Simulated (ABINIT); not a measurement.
# A GW chain in ABINIT: BaO (Fm-3m), part 3 of 3

How does a plane-wave GW calculation on BaO (Fm-3m) run from the first input to the gap?

ABINIT 10.8.3; PBE and many-body steps on it, plane waves. Known limits of the many-body steps: not at the basis limit; no spin-orbit coupling; coarse k mesh.

So far. Step 4 (Empty states on the mesh, 4×4×4 mesh, 83 bands): On this mesh the gap is 1.938 eV. Step 5 (Screening, 4×4×4 mesh, 75 bands, screening to 136.1 eV): Local fields lower ε∞ by 10 %. On a Γ-centred mesh this coarse the value itself is usually too large, while a short band sum pulls it down.

The database entry behind the starting cell differs from later determinations by our own check (about 0.7 % short), so it need not match the best structure at ambient conditions.

### 6. Self-energy, 4×4×4 mesh, 75 bands, screening to 136.1 eV

The self-energy is evaluated for the states that the input lists, and the levels follow from it, in one-shot runs by the linearised quasiparticle equation.

This step: G0W0 on PBE, plane waves, norm-conserving pseudopotentials.

Input file run.abi:

```
acell 3*1.0 Angstrom
rprim 
  -0.000000000000 2.750000000000 2.750000000000
  2.750000000000 -0.000000000000 2.750000000000
  2.750000000000 2.750000000000 -0.000000000000
ntypat 2
znucl 56 8
natom 2
typat 1 2
xred 
  0.000000000000 0.000000000000 0.000000000000
  0.500000000000 0.500000000000 0.500000000000
pp_dirpath "pseudos"
pseudos "Ba.upf, O.upf"
ecut 36
ngkpt 4 4 4
nshiftk 1
shiftk 0 0 0
kptopt 1
chksymbreak 0
istwfk *1
occopt 1
irdwfk 1
optdriver 4
nband 75
gwcalctyp 0
ecutsigx 36
symsigma 1
nkptgw 2
kptgw 
  0.5000000000 0.5000000000 0.0000000000
  0.0000000000 0.0000000000 0.0000000000
bdgw 
  6 10
  6 12
ecuteps 5
irdscr 1
ppmodel 1
indata_prefix "in"
outdata_prefix "out"
tmpdata_prefix "tmp"
```

Started as:

```bash
$ OMP_NUM_THREADS=1 mpirun -n 8 abinit run.abi > log
```

Numbers of over 12 decimals in the logs are rounded to 6 here.

The log of the run:

```text
.Version 10.8.3 of ABINIT. v10.8.2 released Aug 2026.

 Symmetries : space group Fm -3 m (#225); Bravais cF (face-center cubic)
[... echo of the input left out ...]
== DATASET  1 ==================================================================
-   mpi_nproc: 8, omp_nthreads: 1 (-1 if OMP is not activated)

--- !DatasetInfo
iteration_state: {dtset: 1, }
dimensions: {natom: 2, nkpt: 8, mband: 75, nsppol: 1, nspinor: 1, nspden: 1, mpw: 2914, }
cutoff_energies: {ecut:  36.0, pawecutdg:  -1.0, }
electrons: {nelect:   1.60000000E+01, charge:   0.00000000E+00, occopt:   1.00000000E+00, tsmear:   1.00000000E-02, }

 SIGMA: Calculation of the GW corrections

 Based on a program developped by R.W. Godby, V. Olevano, G. Onida, and L. Reining.
 Incorporated in ABINIT by V. Olevano, G.-M. Rignanese, and M. Torrent.
.Using double precision arithmetic ; gwpc =  8

[... cell and pseudopotentials left out ...]
--------------------------------------------------------------------------------

 ==== K-mesh for the wavefunctions ====
 Number of points in the irreducible wedge :     8
[... list of points left out ...]
 Together with 48 symmetry operations and time-reversal symmetry
 yields    64 points in the full Brillouin Zone.

 ==== Q-mesh for screening function ====
 Number of points in the irreducible wedge :     8
[... list of points left out ...]
 Together with 48 symmetry operations and time-reversal symmetry
 yields    64 points in the full Brillouin Zone.

 vcoul_init : cutoff-mode = AUXILIARY_FUNCTION
 q-points for optical limit:   1
     1)      0.000010    0.000020    0.000030
 setmesh: FFT mesh size selected  =    40x   40x   40
          total number of points  =        64000

 Number of electrons calculated from density =   16.0000; Expected =   16.0000
 average of density, n =  0.057003
 r_s =    1.6119
 omega_plasma =   23.0305 [eV]

 === KS Band Gaps ===
  >>>> For spin  1
   Minimum direct gap =   1.9384 [eV], located at k-point      :   0.5000  0.5000  0.0000
   Fundamental gap    =   1.9384 [eV], Top of valence bands at :   0.5000  0.5000  0.0000
                                       Bottom of conduction at :   0.5000  0.5000  0.0000
 SIGMA fundamental parameters:
 PLASMON POLE MODEL  1
 number of plane-waves for SigmaX                 2891
 number of plane-waves for SigmaC and W            169
 number of plane-waves for wavefunctions          2891
 number of bands                                    75
 number of independent spin polarizations            1
 number of spinorial components                      1
 number of k-points in IBZ                           8
 number of q-points in IBZ                           8
 number of symmetry operations                      48
 number of k-points in BZ                           64
 number of q-points in BZ                           64
 number of frequencies for dSigma/dE                 9
 frequency step for dSigma/dE [eV]                0.25
 number of omega for Sigma on real axis              0
 max omega for Sigma on real axis  [eV]           0.00
 zcut for avoiding poles [eV]                     0.10

 EPSILON^-1 parameters (SCR file):
 dimension of the eps^-1 matrix on file            169
 dimension of the eps^-1 matrix used               169
 number of plane-waves for wavefunctions          2891
 number of bands                                    75
 number of q-points in IBZ                           8
 number of frequencies                               2
 number of real frequencies                          1
 number of imag frequencies                          1

 matrix elements of self-energy operator (all in [eV])

 Perturbative Calculation

--- !SelfEnergy_ee
iteration_state: {dtset: 1, }
kpoint     : [   0.500,    0.500,    0.000, ]
spin       : 1
KS_gap     :    1.938
QP_gap     :    2.809
Delta_QP_KS:    0.870
data: !SigmaeeData |
     Band     E0 <VxcDFT>   SigX SigC(E0)      Z dSigC/dE  Sig(E)    E-E0       E
        6   5.561 -18.626 -23.551   4.405   0.768  -0.301 -19.026  -0.400   5.161
        7   5.561 -18.626 -23.551   4.405   0.768  -0.301 -19.026  -0.400   5.161
        8   5.775 -18.635 -23.382   4.230   0.773  -0.294 -19.034  -0.399   5.376
        9   7.713  -8.670  -4.499  -3.615   0.847  -0.181  -8.199   0.472   8.184
       10  11.860 -11.622  -6.690  -3.837   0.835  -0.197 -10.707   0.915  12.774

--- !SelfEnergy_ee
iteration_state: {dtset: 1, }
kpoint     : [   0.000,    0.000,    0.000, ]
spin       : 1
KS_gap     :    4.097
QP_gap     :    4.984
Delta_QP_KS:    0.887
data: !SigmaeeData |
     Band     E0 <VxcDFT>   SigX SigC(E0)      Z dSigC/dE  Sig(E)    E-E0       E
        6   5.336 -18.454 -23.546   4.533   0.766  -0.306 -18.881  -0.428   4.908
        7   5.336 -18.454 -23.546   4.533   0.766  -0.306 -18.881  -0.428   4.908
        8   5.336 -18.454 -23.546   4.533   0.766  -0.306 -18.881  -0.428   4.908
        9   9.432  -9.180  -4.935  -3.699   0.843  -0.187  -8.720   0.460   9.892
       10  10.476  -9.825  -4.967  -3.928   0.841  -0.189  -9.042   0.783  11.258
       11  10.476  -9.825  -4.967  -3.928   0.841  -0.189  -9.042   0.783  11.258
       12  10.476  -9.825  -4.967  -3.928   0.841  -0.189  -9.042   0.783  11.258

== END DATASET(S) ==============================================================
================================================================================

 -outvars: echo values of variables after computation  --------
           etotal      0.0000000000E+00
            nband          75
             nkpt           8
          spgroup         225
 [... the other variables as echoed above ...]

 Calculation completed.
```

Elapsed: 3.4 s, on 8 MPI ranks of Intel Xeon 6975P-C (Granite Rapids), shared host; peak memory 1.1 GiB.

This step gave:

- G0W0 gap on the points computed: 2.808 eV
- starting gap on the mesh: 1.938 eV
- k of the valence top: 0.5, 0.5, 0
- k of the conduction bottom: 0.5, 0.5, 0
- Z at the valence top: 0.773
- Z at the conduction bottom: 0.847
- least direct G0W0 gap on the computed points: 2.808 eV

The gap on the mesh goes from 1.94 eV to 2.81 eV, a correction of +0.87 eV.

Limits: finite bands, cutoff and mesh; no spin-orbit coupling; coarse k mesh. v1 is the top filled band, c1 the lowest empty one. Levels before and after the correction, in eV, zero at the valence-band top of each column:

```csv
,conduction bottom,valence top
Kohn-Sham,1.94,0.00
G0W0,2.81,0.00
```

```csv
,level,energy (eV)
Kohn-Sham,(0.5 0.5 0) v3-v2,-0.213
Kohn-Sham,(0.5 0.5 0) v1,0.000
Kohn-Sham,(0.5 0.5 0) c1,1.938
Kohn-Sham,(0.5 0.5 0) c2,6.085
G0W0,(0.5 0.5 0) v3-v2,-0.215
G0W0,(0.5 0.5 0) v1,0.000
G0W0,(0.5 0.5 0) c1,2.808
G0W0,(0.5 0.5 0) c2,7.398
```

### 7. Where the time went

Times are wall times on 8 MPI ranks of Intel Xeon 6975P-C (Granite Rapids), shared host, good to a factor of about two.

```csv
step,time,share,memory (GiB)
ground state,3.7 s,13 %,0.62
bands along the symmetry lines,4.1 s,15 %,0.57
empty states on the mesh,12 s,41 %,4.1
screening,5.4 s,19 %,1.1
self-energy,3.4 s,12 %,1.1
```

### 8. Outcome

```
PBE gap              : 1.94 eV, direct
G0W0 gap on the mesh : 2.81 eV
GW settings          : 4×4×4 mesh, 75 bands, screening to 136.1 eV, Godby-Needs plasmon pole
known limits         : not at the basis limit; no spin-orbit coupling; coarse k mesh
```

**Reading.** G0W0 moves the gap on the mesh from 1.94 eV to 2.81 eV (+0.87 eV), with Z of 0.77 and 0.85 at the edges. Local fields lower the RPA ε∞ on this mesh from 4.65 to 4.17; a Γ-centred mesh this coarse tends to raise both, most where the direct gap is narrow, while a short band sum lowers them. Only 2 of the mesh's irreducible points were corrected, so a valley elsewhere could overtake. The dearest step here is «empty states on the mesh». Bands and cutoff are finite, so the gap is not at the basis limit. The miss can reach some tenths of an eV and take either sign; the mesh is an error of its own. In the G0W0 run levels were corrected at 2 k points alone, so a gap called «on the mesh» is the least over those, and an edge elsewhere would be missed. The 4×4×4 mesh is coarse for this cell, which bears on the long-range parts of exchange and screening. The many-body steps are scalar-relativistic: spin-orbit coupling is not in them.

[Paths, hosts, dates, memory and timing lines, banners, echoed tables and standing remarks are left out of the program output.]

[Logs are printed without paths, hosts, clocks, repeated set-up lines and the standing remarks that a program may print on its own settings, such as how far it seeks lower states.]

[Runs of the session that timed out or met a known fault of the program may be left out.]

[Hosts, paths, dates, database ids (printed as entryN), source tags and the programs' standing remarks are cut or masked in the printed files.]

[G0W0 gaps are taken among the corrected bands and points alone; a level outside them can change the order at an edge.]

[Where the unnamed code stands beside ABINIT at settings called matched, ABINIT's density can come from a denser mesh and the files from another edition; pairs whose starting gaps differed by over 0.03 eV were left out, so agreement reads better than it is.]
